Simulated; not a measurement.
# Monolayer MnGa2S4: surface electronic structure, part 2 of 3

How far below the vacuum do the levels of monolayer MnGa2S4 lie, and where along the normal do they sit?

DFT, PBEsol, plane-wave PAW, default files, scalar-relativistic.

So far, work function, upper face (eV): step 3 (relaxation) 4.01.

## (4) Layer-resolved bands, DOS and potential (continued)

Maxima picked by a test of local sharpness, so broad peaks and shoulders can be missing; peaks within 0.45 eV of a curve's cut are left out. Valence peaks, by row:

```
photon energy (eV)  binding energy (eV)  height (% of the maximum within 13 eV)  main shell  its share (%)
              21.2                 7.85                                   21.88        S 3p          95.06
              21.2                 4.15                                     100        S 3p          83.75
              21.2                  3.2                                   97.07        S 3p          82.09
              21.2                  0.5                                   21.01        S 3p          61.27
              40.8                 16.4                                     416       Ga 3d          97.72
              40.8                 7.95                                   24.16        S 3p          52.99
              40.8                  4.2                                    95.5        S 3p          52.44
              40.8                    3                                     100       Mn 3d          57.58
              40.8                  0.5                                   32.18       Mn 3d           78.2
              1487                 16.2                                   581.3       Ga 3d          97.32
              1487                  7.9                                   36.99       Ga 4s             46
              1487                  4.2                                    64.9        S 3p          63.81
              1487                  3.2                                   61.55        S 3p          66.52
              1487                  0.4                                   20.09        S 3p          38.14
              2150                 16.2                                     387       Ga 3d          95.72
              2150                   14                                   108.3        S 3s          64.76
              2150                  7.9                                   37.88       Ga 4s          54.54
              2150                  4.2                                   52.54        S 3p           61.1
              2150                 3.25                                   48.22        S 3p          66.21
              2150                  0.4                                   17.24        S 3p          35.52
              9252                15.75                                   69.54       Ga 3d          65.39
              9252                 13.1                                   101.3        S 3s          90.23
              9252                  7.9                                   48.85       Ga 4s          78.78
              9252                 4.25                                   24.09        S 3p          36.83
              9252                  0.3                                   13.38       Ga 4s          59.08
```

From the Fermi level. Planar mean, electrostatic potential against z:

```
z (Å)  planar mean, electrostatic potential (eV)
  0.0                                       4.79
  0.5                                       5.13
  1.0                                       5.47
  1.5                                       5.63
  2.0                                       5.63
  2.5                                       5.63
  3.0                                       5.63
  3.5                                       5.63
  4.0                                       5.63
  4.5                                       5.63
  5.0                                       5.62
  5.5                                       5.59
  6.0                                       5.42
  6.5                                       4.62
  7.0                                      0.877
  7.5                                      -5.75
  8.0                                      -11.2
  8.5                                      -9.43
  9.0                                      -3.32
  9.5                                       2.01
 10.0                                       1.27
 10.5                                      -4.39
 11.0                                      -6.74
 11.5                                      -6.55
 12.0                                      -5.46
 12.5                                      -4.87
 13.0                                      -5.70
 13.5                                      -5.14
 14.0                                     -0.963
 14.5                                      0.958
 15.0                                      -3.09
 15.5                                      -6.41
 16.0                                      -9.88
 16.5                                      -8.35
 17.0                                      -3.59
 17.5                                       2.13
 18.0                                       3.61
 18.5                                       3.92
 19.0                                       3.99
 19.5                                       4.00
 20.0                                       4.00
 20.5                                       4.00
 21.0                                       4.01
 21.5                                       4.01
 22.0                                       4.01
 22.5                                       4.01
 23.0                                       4.04
 23.5                                       4.37
```

Shapes are the site's partial DOS without matrix elements, which overweights lines from ligand s bands. Intensity against emission energy less the core level's binding energy, zero at the Fermi level; read off at these points; 7 of 11 lines; values in % of the unpolarised maximum:

```
emission energy less the core level's binding energy (eV)  S K-beta  S K-beta, E along x  S K-beta, E along y  S K-beta, E along z  S L2,3  Ga K-beta valence  Ga K-beta valence, E along x
                                                    -18.0     0.444                0.423                0.423                0.486    1.65               7.50                          7.98
                                                    -17.0     0.904                0.809                0.809                 1.09    7.45               13.1                          14.1
                                                    -16.0      1.44                 1.38                 1.38                 1.56    13.6               22.2                          24.3
                                                    -15.0      1.34                 1.25                 1.25                 1.51    29.9               39.6                          44.0
                                                    -14.0      1.42                 1.36                 1.36                 1.53    71.9               56.9                          59.8
                                                    -13.0      1.41                 1.31                 1.31                 1.59    99.0               45.2                          40.8
                                                    -12.0      1.36                 1.31                 1.31                 1.44    31.2               23.7                          21.1
                                                    -11.0      1.75                 1.76                 1.76                 1.72    4.35               14.9                          14.0
                                                    -10.0      3.04                 3.12                 3.12                 2.88    1.95               13.9                          13.5
                                                     -9.0      9.63                 10.2                 10.2                 8.45    1.76               18.7                          18.5
                                                     -8.0      22.4                 21.9                 21.9                 23.4    6.91               27.7                          26.2
                                                     -7.0      19.5                 20.5                 20.5                 17.3    3.39               45.3                          44.3
                                                     -6.0      42.4                 42.2                 42.2                 42.9    4.72               80.4                          81.2
                                                     -5.0      73.3                 80.8                 80.8                 58.5    4.04               99.3                          98.5
                                                     -4.2      98.9                  102                  102                 91.9    5.19               92.8                          91.2
                                                     -4.0      98.4                 98.2                 98.2                 99.0    5.10               87.4                          85.7
                                                     -3.3      99.5                 88.4                 88.4                  122    4.19               62.8                          60.0
                                                     -3.2      99.8                 89.6                 89.6                  120    3.92               59.4                          56.5
                                                     -3.0      95.6                 89.0                 89.0                  109    3.08               52.7                          50.0
                                                     -2.0      49.9                 46.5                 46.5                 56.5    2.02               28.1                          27.0
                                                     -1.0      20.2                 17.1                 17.1                 26.3    1.15               16.9                          16.7
                                                      0.0      14.0                 11.1                 11.1                 18.5    1.91               12.4                          12.2
                                                      1.0      3.41                 3.01                 3.01                 4.11   0.135               7.11                          6.98
```

Table of broadened DOS, unweighted empty DOS by E, zero at the Fermi level; read off at these points:

```
E (eV)  broadened DOS, unweighted empty DOS (states/eV/cell)
 -0.93                                                3.9e-4
 -0.82                                               0.00159
 -0.72                                               0.00566
 -0.62                                                0.0176
 -0.53                                                0.0479
 -0.42                                                 0.115
 -0.33                                                 0.242
 -0.23                                                 0.455
 -0.12                                                 0.765
 -0.03                                                  1.16
  0.07                                                  1.61
  0.17                                                  2.08
  0.28                                                  2.54
  0.38                                                  2.99
  0.47                                                  3.44
  0.57                                                  3.87
  0.68                                                  4.28
  0.78                                                  4.63
  0.88                                                  4.88
  0.97                                                  4.97
  1.07                                                  4.90
  1.18                                                  4.67
  1.27                                                  4.35
  1.38                                                  4.00
  1.48                                                  3.72
  1.57                                                  3.53
  1.68                                                  3.45
  1.77                                                  3.45
  1.88                                                  3.50
  1.98                                                  3.58
  2.08                                                  3.68
  2.17                                                  3.78
  2.27                                                  3.88
  2.38                                                  3.93
  2.48                                                  3.88
  2.58                                                  3.69
  2.67                                                  3.35
```

The spectra weight each projected shell by its atomic cross section (Dirac–Hartree–Slater) and angular factor, for unpolarised light with the analyser at 60° from the beam. Broadening, on top of any smearing of the DOS itself: a Gaussian of 0.6 eV and a Lorentzian of 0.2 eV plus 0.03 times the binding energy (full widths), Fermi edge at 300 K. Each atom is damped by exp[−depth/(λ cos θ)], θ = 30° from the normal, λ from the universal curve. Curves are cut 10 eV under the photon energy, above any shell that the free atom's threshold puts out of reach, or at the lower edge of the window: 11.2 eV at 21.2 eV, 18.6 eV at 40.8 eV, 18.6 eV at 1486.7 eV, 18.6 eV at 2150 eV and 18.6 eV at 9251.7 eV. A star in tables and legends marks shells that hold the states left over by the projection (0.6 % of the filled ones), a stand-in for orbitals that the files don't project on. Dipole terms alone, which is rough above 3 keV; no background, satellites or final-state effects.

How the area divides among the shells (%):

```
shell  21.2 eV  40.8 eV  1486.7 eV  2150 eV  9251.7 eV
 S 3s      0.0      9.4       14.7     21.1       51.1
 S 3p     81.3     14.8        9.9     10.2        6.2
Ga 4s      0.1      1.2        3.1      5.0       20.3
Ga 4p      3.9      0.9        1.7      2.2        3.0
Ga 3d      0.0     58.1       67.6     58.7       16.9
Mn 4s      0.1      0.1        0.3      0.5        1.8
Mn 3d     14.6     15.5        2.6      2.2        0.5
```

Regions along c: top from 14.5 to 20.5 Å, middle from 10.1 to 14.1 Å, bottom from 3.7 to 9.6 Å.

States with weight above 0.08 nearest the zero at K of the zone, within the window kept, -8.0 to 3.6 eV (levels that the program groups as degenerate share a row):

```
E (eV)  weight, total  weight, top  weight, middle  weight, bottom  spin
 -1.69           1.00         0.03            0.13            0.83    up
 -1.48           1.00         0.02            0.26            0.68    up
 -0.84           1.00         0.00            0.01            0.99    up
  0.11           1.00         0.01            0.04            0.94  down
  0.69           1.00         0.04            0.36            0.54  down
  1.14           1.00         0.13            0.11            0.73  down
  1.32           1.00         0.03            0.07            0.89  down
  1.37           1.00         0.10            0.77            0.06    up
  1.85           1.00         0.68            0.29            0.02    up
  1.88           1.00         0.07            0.44            0.47  down
```

States with weight above 0.08 nearest the zero at Γ of the zone, within the window kept, -8.0 to 3.6 eV (levels that the program groups as degenerate share a row):

```
E (eV)  weight, total  weight, top  weight, middle  weight, bottom  spin
 -2.14           2.00         0.00            1.16            0.81    up
 -0.77           1.00         0.51            0.23            0.26    up
 -0.50           1.00         0.79            0.17            0.03  down
 -0.07           1.00         0.44            0.22            0.32    up
  0.49           1.00         0.18            0.72            0.06  down
  0.74           1.00         0.07            0.66            0.24    up
  0.96           2.00         0.00            0.08            1.91  down
  1.00           2.00         0.00            0.03            1.96    up
  1.74           1.00         0.03            0.75            0.18  down
  2.02           1.00         0.05            0.85            0.04    up
```

The largest force component on a free atom is 0.081 eV/Å. The relaxation held a dispersion term that this run leaves out, so the two needn't agree; the term doesn't enter the levels. At the Fermi level the DOS is 1.92 states/eV a cell, and on the broadened curves S 3p holds 34 % of the total there.

The run (SCF, states at listed k-points, fields at the nuclei and DOS, PBEsol, spin-polarised, MnGa2S4, 7 atoms, k-mesh 12×12×1, cutoff 420 eV) took 16 s on 4 threads of AMD EPYC 9R45 (Zen 5), shared host.

[end of part 2 of 3]

[Logs are printed without paths, hosts, clocks, repeated set-up lines and the standing remarks that a program may print on its own settings, such as how far it seeks lower states.]

[Hosts, paths, dates, database ids (printed as entryN), source tags and the programs' standing remarks are cut or masked in the printed files.]

[Maps of the electrostatic potential energy from the program leave out the sawtooth potential of an applied field or a dipole correction, so their vacuum need not be flat; work functions include it.]
